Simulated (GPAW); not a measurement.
# GaAs: optical spectrum from first principles

Wanted: where GaAs starts to absorb, how strongly, and its refractive index.

Method: DFT, PBE, plane-wave PAW (GPAW data sets), scalar-relativistic, RPA, optical limit, in GPAW 26.7.0.

## (1) Starting point

It takes space group F-43m (No. 216, cubic). Conventional cell: a = 5.654 Å, b = 5.654 Å, c = 5.654 Å, α = 90.00°, β = 90.00°, γ = 90.00°. Nearest to As lie 4 Ga at 2.45 Å. Nearest to Ga lie 4 As at 2.45 Å. Farther neighbours are not listed.

As a file:

```cif
data_structure
_symmetry_space_group_name_H-M 'F-43m'
_symmetry_Int_Tables_number 216
_cell_length_a 5.6537
_cell_length_b 5.6537
_cell_length_c 5.6537
_cell_angle_alpha 90.000
_cell_angle_beta 90.000
_cell_angle_gamma 90.000
_cell_volume 180.72
loop_
_atom_site_label
_atom_site_type_symbol
_atom_site_symmetry_multiplicity
_atom_site_Wyckoff_symbol
_atom_site_fract_x
_atom_site_fract_y
_atom_site_fract_z
_atom_site_occupancy
As1 As 4 c 0.25000 0.25000 0.25000 1
Ga1 Ga 4 a 0.00000 0.00000 0.00000 1
```

## (2) Dielectric function, RPA

Transitions between filled and empty bands, summed over the zone, give the optical response, so mesh, band count and broadening shape it.

The induced potential is part of this response.

Input file df.py:

```python
from gpaw.response.df import DielectricFunction

df = DielectricFunction('full.gpw', frequencies={'type': 'nonlinear', 'domega0': 0.03, 'omega2': 8},
                        ecut=50,
                        eta=0.15,
                        nbands=27,
                        txt='df.txt')
for direction in ['x', 'z']:
    df.get_dielectric_function(xc='RPA', direction=direction, filename=f'df_{direction}.csv')
```

The run is started by

```sh
OMP_NUM_THREADS=1 python df.py
```

Numbers of over 12 decimals in the logs are rounded to 6 here.

The log of the run:

```text
Using integrator: PointIntegrator
NonLinearFrequencyDescriptor(from 0.000 to 46.201 eV, 455 points)
Nonperiodic BCs:  [False False False]
Using integrator: PointIntegrator
NonLinearFrequencyDescriptor(from 0.000 to 46.201 eV, 455 points)
Nonperiodic BCs:  [False False False]

Calculating chi0 body with:
    Ground state adapter containing:
    Number of spins: 1
    Number of kpoints: 1331
    Number of irreducible kpoints: 56
    Number of completely occupied states: 4
    Number of partially occupied states: 4

    Linear response parametrization:
    q_c: [0.0, 0.0, 0.0]
    Number of frequency points: 455
    Planewave cutoff: 50.0
    Number of bands: 27
    Number of planewaves: 27
    Broadening (eta): 0.15

Integrating chi0 body.

Symmetries of q_c:
    Direct symmetries (Uq -> q): 24
    Indirect symmetries (TUq -> q): 24
In total 48 allowed symmetries.

56 groups of equivalent kpoints. 95.792637% reduction.

Integral kind: spectral function

Calculating chi0 optical extensions with:
    Ground state adapter containing:
    Number of spins: 1
    Number of kpoints: 1331
    Number of irreducible kpoints: 56
    Number of completely occupied states: 4
    Number of partially occupied states: 4

    Linear response parametrization:
    Number of frequency points: 455
    Planewave cutoff: 50.0
    Number of bands: 27
    Number of planewaves: 27
    Broadening (eta): 0.15
Integrating chi0 head and wings.

Symmetries of q_c:
    Direct symmetries (Uq -> q): 24
    Indirect symmetries (TUq -> q): 24
In total 48 allowed symmetries.

56 groups of equivalent kpoints. 95.792637% reduction.

Integral kind: spectral function wings
```

Elapsed: 4.3 s, on 1 thread of Intel Xeon Platinum 8375C at 2.90GHz (Ice Lake), shared host; peak memory 0.22 GiB.

Read-outs, printed or worked out from the files:

```
electronic dielectric constant ε∞, mean over x, y and z (by symmetry where fewer were run) : 16.19
main peak of Im epsilon, first axis                                                        : 4.168 eV
```

The Im ε, E ∥ x or z has structure finer than the step of the table below, so its rows give means over 0.5 eV, whole bins alone (the curve runs from 0 to 14.0 eV). Peaks (eV: height): 0.59: 7.84, 2.17: 16.3, 4.16: 24.3, 5.03: 16.9.

Values under the direct gap are tails of Lorentzian lines. Im ε, E ∥ x or z against photon energy; means over each step:

```
photon energy (eV)  Im ε, E ∥ x or z
               0.5              4.67
               1.0              1.87
               1.5              4.00
               2.0              9.69
               2.5              9.75
               3.0              10.8
               3.5              10.5
               4.0              19.5
               4.5              12.8
               5.0              14.6
               5.5              8.49
               6.0              6.15
               6.5              5.04
               7.0              4.77
               7.5              2.88
               8.0              2.45
               8.5              1.96
               9.0              1.93
               9.5              1.88
              10.0              1.32
              10.5              1.17
              11.0              1.10
              11.5             0.858
              12.0             0.709
              12.5             0.608
              13.0             0.513
              13.5             0.456
```

Re ε, E ∥ x or z against photon energy:

photon energy (eV), Re ε, E ∥ x or z and a bar from the least value:
```
      0.0       16.2 ##########################
      0.5       17.1 ###########################
      1.0       12.3 #####################
      1.5       16.5 ###########################
      2.0       19.3 ##############################
      2.5       10.7 ###################
      3.0       10.1 ###################
      3.5       10.0 ###################
      4.0       10.5 ###################
      4.5       -2.8 ###
      5.0       -1.6 ####
      5.5       -4.6 
      6.0       -5.0 
      6.5       -3.3 ##
      7.0       -3.6 ##
      7.5       -3.3 ##
      8.0       -2.4 ###
      8.5       -2.0 ####
      9.0       -1.8 ####
      9.5       -1.7 ####
     10.0       -1.5 ####
     10.5       -1.1 #####
     11.0       -1.2 #####
     11.5       -1.0 #####
     12.0       -0.9 #####
     12.5       -0.7 #####
     13.0       -0.5 ######
     13.5       -0.4 ######
```

The Im ε, E ∥ x or z has structure finer than the step of the table below, so its rows give means over 0.5 eV, whole bins alone (the curve runs from 0 to 14.0 eV). Peaks (eV: height): without local fields 0.59: 7.80, 2.17: 16.9, 4.11: 28.4, 4.93: 19.2; with local fields 0.59: 7.84, 2.17: 16.3, 4.16: 24.3, 5.03: 16.9.

Values under the direct gap are tails of Lorentzian lines. Im ε, E ∥ x or z against photon energy; means over each step:

```
photon energy (eV)  without local fields  with local fields
               0.5                  4.66               4.67
               1.0                  1.90               1.87
               1.5                  4.11               4.00
               2.0                  10.1               9.69
               2.5                  10.2               9.75
               3.0                  11.7               10.8
               3.5                  12.0               10.5
               4.0                  23.6               19.5
               4.5                  14.4               12.8
               5.0                  16.4               14.6
               5.5                  9.39               8.49
               6.0                  6.69               6.15
               6.5                  5.72               5.04
               7.0                  4.81               4.77
               7.5                  2.90               2.88
               8.0                  2.66               2.45
               8.5                  2.18               1.96
               9.0                  2.03               1.93
               9.5                  1.77               1.88
              10.0                  1.23               1.32
              10.5                  1.14               1.17
              11.0                 0.954               1.10
              11.5                 0.757              0.858
              12.0                 0.624              0.709
              12.5                 0.552              0.608
              13.0                 0.502              0.513
              13.5                 0.438              0.456
```

The refractive index n and extinction k by photon energy:

```
photon energy (eV)      n      k
               0.0   4.02      0
               0.5   4.20  0.702
               1.0   3.52  0.214
               1.5   4.10  0.526
               2.0   4.50  0.960
               2.5   3.50   1.23
               3.0   3.53   1.54
               3.5   3.45   1.37
               4.0   4.07   2.45
               4.5   2.00   2.61
               5.0   2.77   3.05
               5.5   1.48   2.61
               6.0   1.14   2.51
               6.5   1.18   2.15
               7.0   1.16   2.23
               7.5  0.751   1.98
               8.0  0.739   1.71
               8.5  0.587   1.54
               9.0  0.630   1.48
               9.5  0.671   1.46
              10.0  0.489   1.32
              10.5  0.476   1.16
              11.0  0.465   1.19
              11.5  0.407   1.06
              12.0  0.349  0.992
              12.5  0.349  0.904
              13.0  0.333  0.767
              13.5  0.320  0.688
```

The reflectivity at normal incidence, E ∥ x or z has structure finer than the step of the table below, so its rows give means over 0.5 eV, whole bins alone (the curve runs from 0 to 14.0 eV). Peaks (eV: height): 4.33: 59.2, 5.22: 60.7, 5.92: 58.9, 7.27: 60.0, 8.39: 54.3, 9.82: 53.6, 11.25: 50.6.

Reflectivity at normal incidence, E ∥ x or z against photon energy; means over each step:

photon energy (eV), reflectivity at normal incidence, E ∥ x or z (%) and a bar from the least value:
```
      0.5       36.5 ######
      1.0       31.3 
      1.5       36.4 ######
      2.0       41.5 ############
      2.5       36.8 ######
      3.0       38.2 ########
      3.5       37.8 #######
      4.0       49.2 ####################
      4.5       49.6 #####################
      5.0       52.3 ########################
      5.5       55.3 ###########################
      6.0       56.1 ############################
      6.5       49.3 ####################
      7.0       52.8 ########################
      7.5       57.8 ##############################
      8.0       51.9 #######################
      8.5       50.4 ######################
      9.0       46.1 #################
      9.5       46.3 #################
     10.0       51.0 ######################
     10.5       46.3 #################
     11.0       47.7 ###################
     11.5       48.3 ###################
     12.0       49.1 ####################
     12.5       47.7 ###################
     13.0       44.7 ###############
     13.5       42.0 ############
```

At chosen wavelengths:

```
wavelength (nm)     n      k  R (%)     1/α
           1550  3.29  0.446   29.2  277 nm
           1064  3.71  0.196   33.2  432 nm
            800  4.09  0.650   37.8   98 nm
            633  4.40  0.800   41.0   63 nm
            532  3.24  1.623   37.1   26 nm
            405  3.51  1.598   38.6   20 nm
            248  2.77  3.043   52.8  6.5 nm
```

Below the direct gap, k and the depth come from the tails of the Lorentzian lines, not from transitions.

Rows near the edge hang on the gap, which this functional as a rule makes too small, and phonon-assisted absorption is left out.

## (3) Results

| Item | Value |
| --- | --- |
| electronic dielectric constant ε∞, mean over x, y and z (by symmetry where fewer were run) (RPA) | 16.2 |
| main peak of Im epsilon, first axis | 4.17 eV |

What this shows: At this level (PBE, RPA) GaAs has ε∞ = 16.2 and n = 3.29 at 1550 nm, and Im ε peaks at 4.2 eV. Local fields change the static value along x from 17.20 to 16.19 (-6 %). Distinct maxima of Im ε, read by a parabola through the highest points, lie at 2.18 eV (16), 3.14 eV (11), 4.17 eV (24) and 5.01 eV (17). Excitons and phonon-assisted transitions are missing; PBE gaps are as a rule too small, which pulls the onset down and ε∞ up. The sum runs over mesh points, so small or evenly spaced maxima can still be ripples of the mesh.

[Machine, clock and banner lines and Python warnings are left out of the logs.]

[Logs are printed without paths, hosts, clocks, repeated set-up lines and the standing remarks that a program may print on its own settings, such as how far it seeks lower states.]

[Hosts, paths, dates, database ids (printed as entryN), source tags and the programs' standing remarks are cut or masked in the printed files.]
